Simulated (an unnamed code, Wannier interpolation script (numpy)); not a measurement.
**Tl: cost and accuracy of the Hall conductivities**

Aim: repeat the whole chain for Tl with tighter settings, and see what each step buys.

Main program and level: unnamed code; PBEsol, plane waves, spinors with spin–orbit coupling; Wannier interpolation.

Most raw output is cut from this account.

**1. Starting point**

The structure is cubic, space group Im-3m (No. 229). The conventional cell has a = 3.912 Å, b = 3.912 Å, c = 3.912 Å, α = 90.00°, β = 90.00°, γ = 90.00°. Nearest to Tl lie 8 Tl at 3.39 Å.

Structure file:

```cif
data_structure
_symmetry_space_group_name_H-M 'Im-3m'
_symmetry_Int_Tables_number 229
_cell_length_a 3.9120
_cell_length_b 3.9120
_cell_length_c 3.9120
_cell_angle_alpha 90.000
_cell_angle_beta 90.000
_cell_angle_gamma 90.000
_cell_volume 59.87
loop_
_atom_site_label
_atom_site_type_symbol
_atom_site_symmetry_multiplicity
_atom_site_Wyckoff_symbol
_atom_site_fract_x
_atom_site_fract_y
_atom_site_fract_z
_atom_site_occupancy
Tl1 Tl 2 a 0.00000 0.00000 0.00000 1
```

The cell is taken from the Materials Project. This is not the structure that the element takes at ambient conditions.

**2. SCF on spinors, the unnamed code**

Without spin–orbit coupling the spin Hall conductivity of a non-magnetic crystal vanishes, so the run uses two-component states. It also sets the energy scale for the windows of the Wannier step. A path through the zone is solved too, as a test for the model.

input.yaml reads:

```yaml
crystal:
  lattice:
    - [-1.9559951735, 1.9559951735, 1.9559951735]
    - [1.9559951735, -1.9559951735, 1.9559951735]
    - [1.9559951735, 1.9559951735, -1.9559951735]
  atoms:
    - { symbol: Tl, position: [0.0, 0.0, 0.0] }
kpoints:
  mp_grid: { grid: [6, 6, 6] }
  band_path:
    path:
      - [0.0, 0.0, 0.0]
      - [0.5, -0.5, 0.5]
      - [0.0, 0.0, 0.5]
      - [0.0, 0.0, 0.0]
      - [0.25, 0.25, 0.25]
      - [0.5, -0.5, 0.5]
    npoints: 15
scf:
  occupations: { method: fermi_dirac, width: 0.05 }
  n_extra_bands: 7
  max_iter: 120
hamiltonian:
  xc: pbesol
magnetization:
  noncollinear: true
  spin_orbit: true
output:
  write_bands: true
  eigenvalues: true
checkpoint:
  write: ck
```

On the command line:

```
dft run input.yaml --threads 2 --pin off --max-ram 5120MiB --backend cpu --events-out ev --progress --plain --runs-dir out
```

Elapsed: 3.4 s, on 2 threads of Arm Neoverse V1, shared host; peak memory 0.31 GiB; 6.2 s of CPU time.

Numbers from this step:

```
Fermi energy : 9.243 eV
```

The run, held to time reversal, converged; its Fermi energy lies at 9.24 eV on this program's zero.

**3. Wannier functions**

The dense sums are done on a tight-binding model made from this coarse mesh. The frozen window covers the Fermi energy, where the model has to be best; the outer window reaches high to give the trial orbitals states to project on.

Trial orbitals: Tl 6s, Tl 6p and Tl 5d (18 spinor functions). The windows are counted from the Fermi energy of the run before: outer to 16.7 eV above it, frozen to 1.1 eV.

input.yaml, the sections that differ from step 2:

```yaml
kpoints:
  mp_grid: { grid: [6, 6, 6] }
checkpoint:
  read: ck
output:
  wannier:
    kmesh: [4, 4, 4]
    projections:
      - { species: Tl, l: s, shell: 6 }
      - { species: Tl, l: p, shell: 6 }
      - { species: Tl, l: d, shell: 5 }
    seedname: w
    disentanglement: { window: [-4.09, 25.9], frozen_window: [-4.09, 10.3] }
# crystal, scf, hamiltonian, magnetization: as in step 2
```

The job ended after 3.7 s (2 threads; peak memory 0.32 GiB).

The run wrote the overlaps, projections and energies for the next step.

**4. Sums over the zone**

The spin Berry curvature peaks sharply where spin–orbit coupling splits states near the Fermi energy, so the sum is repeated on finer meshes, and a temperature smooths the occupation step.

A script picks the subspace from the projections, lowers the spread by a short descent, and takes spin and orbital operators from the orthonormalised projections. Pairs of states closer than 0.02 eV are damped in the spin and orbital sums (the key broadening serves the optics alone). Meshes are rounded to multiples of the Wannier mesh, and the results are averaged over the point group, which imposes its zeros and equalities. The tops of the windows are set anew from the energies on the Wannier mesh. 

berry.in reads:

```
seed = w
model = projections
fermi_energy = 9.24267
temperature = 300
threads = 2
electrons = 13
meshes = 36 36 36  76 76 76  112 112 112
reduce_mesh = true
outer_window = -4.09 25.70
frozen_window = -4.09 10.55
subspace_iterations = 15
spread_steps = 150
start = atomic
broadening = 0.05
bands_file = bands.tsv
path = 0 0 0  0.5 -0.5 0.5  -0 0 0.5  0 0 0  0.25 0.25 0.25  0.5 -0.5 0.5
check_window = 1.31
```

On the command line:

```
python berry.py berry.in
```

Wall time 34 s (2 threads); peak memory 0.13 GiB.

The model misses the run's bands near the Fermi energy by more than 50 meV r.m.s. or 400 meV, so its sums are not taken as properties.

This step gave:

| Item | Value |
| --- | --- |
| least singular value of the projections | 0.3463 |
| miss along the path near the Fermi energy, r.m.s. | 0.1396 eV |
| miss along the path near the Fermi energy, largest | 0.4098 eV |

**5. SCF on spinors, the unnamed code**

The chain is run anew with the self-consistent mesh, the Wannier mesh and the top of the frozen window raised together, so their effects aren't told apart.

input.yaml, the sections that differ from step 3:

```yaml
kpoints:
  mp_grid: { grid: [8, 8, 8] }
  band_path:
    path:
      - [0.0, 0.0, 0.0]
      - [0.5, -0.5, 0.5]
      - [0.0, 0.0, 0.5]
      - [0.0, 0.0, 0.0]
      - [0.25, 0.25, 0.25]
      - [0.5, -0.5, 0.5]
    npoints: 15
output:
  write_bands: true
  eigenvalues: true
checkpoint:
  write: ck
# crystal, scf, hamiltonian, magnetization: as in step 3
```

On the command line:

```
dft run input.yaml --threads 2 --pin off --max-ram 5120MiB --backend cpu --events-out ev --progress --plain --runs-dir out
```

Wall time 4 s (2 threads); peak memory 0.33 GiB; 7.6 s of CPU time.

Read from the output:

* Fermi energy: 9.403 eV

The run, held to time reversal, converged; its Fermi energy lies at 9.40 eV on this program's zero.

Against the run before, the free energy moves by 14 meV an atom.

**6. The Wannier set**

The Wannier step is made anew for this run.

Trial orbitals: Tl 6s, Tl 6p and Tl 5d (18 spinor functions). The windows are counted from the Fermi energy of the run before: outer to 16.5 eV above it, frozen to 0.9 eV.

input.yaml, the sections that differ from step 5:

```yaml
kpoints:
  mp_grid: { grid: [8, 8, 8] }
checkpoint:
  read: ck
output:
  wannier:
    kmesh: [5, 5, 5]
    projections:
      - { species: Tl, l: s, shell: 6 }
      - { species: Tl, l: p, shell: 6 }
      - { species: Tl, l: d, shell: 5 }
    seedname: w
    disentanglement: { window: [-4.09, 25.9], frozen_window: [-4.09, 10.3] }
# crystal, scf, hamiltonian, magnetization: as in step 5
```

The job ended after 5.9 s (2 threads; peak memory 0.38 GiB).

The run wrote the overlaps, projections and energies for the next step.

**7. Interpolation on dense meshes**

The script again builds its own model from the overlaps and sums it.

berry.in reads:

```
seed = w
model = projections
fermi_energy = 9.40317
temperature = 300
threads = 2
electrons = 13
meshes = 35 35 35  75 75 75  115 115 115
reduce_mesh = true
outer_window = -4.09 25.70
frozen_window = -4.09 11.98
subspace_iterations = 15
spread_steps = 150
start = atomic
broadening = 0.1
bands_file = bands.tsv
path = 0 0 0  0.5 -0.5 0.5  -0 0 0.5  0 0 0  0.25 0.25 0.25  0.5 -0.5 0.5
check_window = 1.5
```

On the command line:

```
python berry.py berry.in
```

Elapsed: 36 s, on 2 threads; peak memory 0.2 GiB; 68 s of CPU time.

The model misses the run's bands near the Fermi energy by more than 50 meV r.m.s. or 400 meV, so its sums are not taken as properties.

This step gave:

```yaml
least_singular_value_of_the_projections: 0.3463
miss_along_the_path_near_the_fermi_energy_r_m_s: 0.2296 eV
miss_along_the_path_near_the_fermi_energy_largest: 0.5691 eV
```

**8. SCF on spinors, the unnamed code**

input.yaml, the sections that differ from step 6:

```yaml
kpoints:
  mp_grid: { grid: [10, 10, 10] }
  band_path:
    path:
      - [0.0, 0.0, 0.0]
      - [0.5, -0.5, 0.5]
      - [0.0, 0.0, 0.5]
      - [0.0, 0.0, 0.0]
      - [0.25, 0.25, 0.25]
      - [0.5, -0.5, 0.5]
    npoints: 15
output:
  write_bands: true
  eigenvalues: true
checkpoint:
  write: ck
# crystal, scf, hamiltonian, magnetization: as in step 6
```

On the command line:

```
dft run input.yaml --threads 2 --pin off --max-ram 5120MiB --backend cpu --events-out ev --progress --plain --runs-dir out
```

It took 5.2 s on 2 threads; peak memory 0.36 GiB.

Read from the output:

```yaml
fermi_energy: 9.330 eV
```

The run, held to time reversal, converged; its Fermi energy lies at 9.33 eV on this program's zero.

Against the run before, the free energy moves by -28 meV an atom.

**9. Overlaps and projections**

Trial orbitals: Tl 6s, Tl 6p and Tl 5d (18 spinor functions). The windows are counted from the Fermi energy of the run before: outer to 16.6 eV above it, frozen to 1.0 eV.

input.yaml, the sections that differ from step 8:

```yaml
kpoints:
  mp_grid: { grid: [10, 10, 10] }
checkpoint:
  read: ck
output:
  wannier:
    kmesh: [6, 6, 6]
    projections:
      - { species: Tl, l: s, shell: 6 }
      - { species: Tl, l: p, shell: 6 }
      - { species: Tl, l: d, shell: 5 }
    seedname: w
    disentanglement: { window: [-4.1, 25.9], frozen_window: [-4.1, 10.3] }
# crystal, scf, hamiltonian, magnetization: as in step 8
```

Run time: 9 s. Hardware: 2 threads; peak memory 0.47 GiB.

The run wrote the overlaps, projections and energies for the next step.

**10. Sums over the zone**

berry.in reads:

```
seed = w
model = projections
fermi_energy = 9.32973
temperature = 300
threads = 2
electrons = 13
meshes = 36 36 36  78 78 78  114 114 114
reduce_mesh = true
outer_window = -4.1 25.69
frozen_window = -4.1 11.39
subspace_iterations = 15
spread_steps = 150
start = atomic
broadening = 0.1
bands_file = bands.tsv
path = 0 0 0  0.5 -0.5 0.5  -0 0 0.5  0 0 0  0.25 0.25 0.25  0.5 -0.5 0.5
check_window = 1.5
```

On the command line:

```
python berry.py berry.in
```

The job ended after 42 s (2 threads; peak memory 0.31 GiB; 79 s of CPU time).

The model misses the run's bands near the Fermi energy by more than 50 meV r.m.s. or 400 meV, so its sums are not taken as properties.

Read from the output:

- least singular value of the projections: 0.3463
- miss along the path near the Fermi energy, r.m.s.: 0.05166 eV
- miss along the path near the Fermi energy, largest: 0.1434 eV

**11. Outcome**

```
comparison : none obtained
```

In words: Fewer than two runs gave values that stand (420 eV, SCF 6×6×6, Wannier 4×4×4: the model missed its limits, 420 eV, SCF 8×8×8, Wannier 5×5×5: the model missed its limits and 420 eV, SCF 10×10×10, Wannier 6×6×6: the model missed its limits), so the series gives no comparison.

[Logs and program files are shortened in this print: banners, set-up blocks, solver, clock and traceback lines can be left out without a mark of their own.]

[Logs are printed without paths, hosts, clocks, repeated set-up lines and the standing remarks that a program may print on its own settings, such as how far it seeks lower states.]

[Hosts, paths, dates, database ids (printed as entryN), source tags and the programs' standing remarks are cut or masked in the printed files.]

[Where a cell is said to come from a database of computed structures, the database is the Materials Project.]

[Lattice constants of own cells that a recipe calls measured were typed without a cited source.]
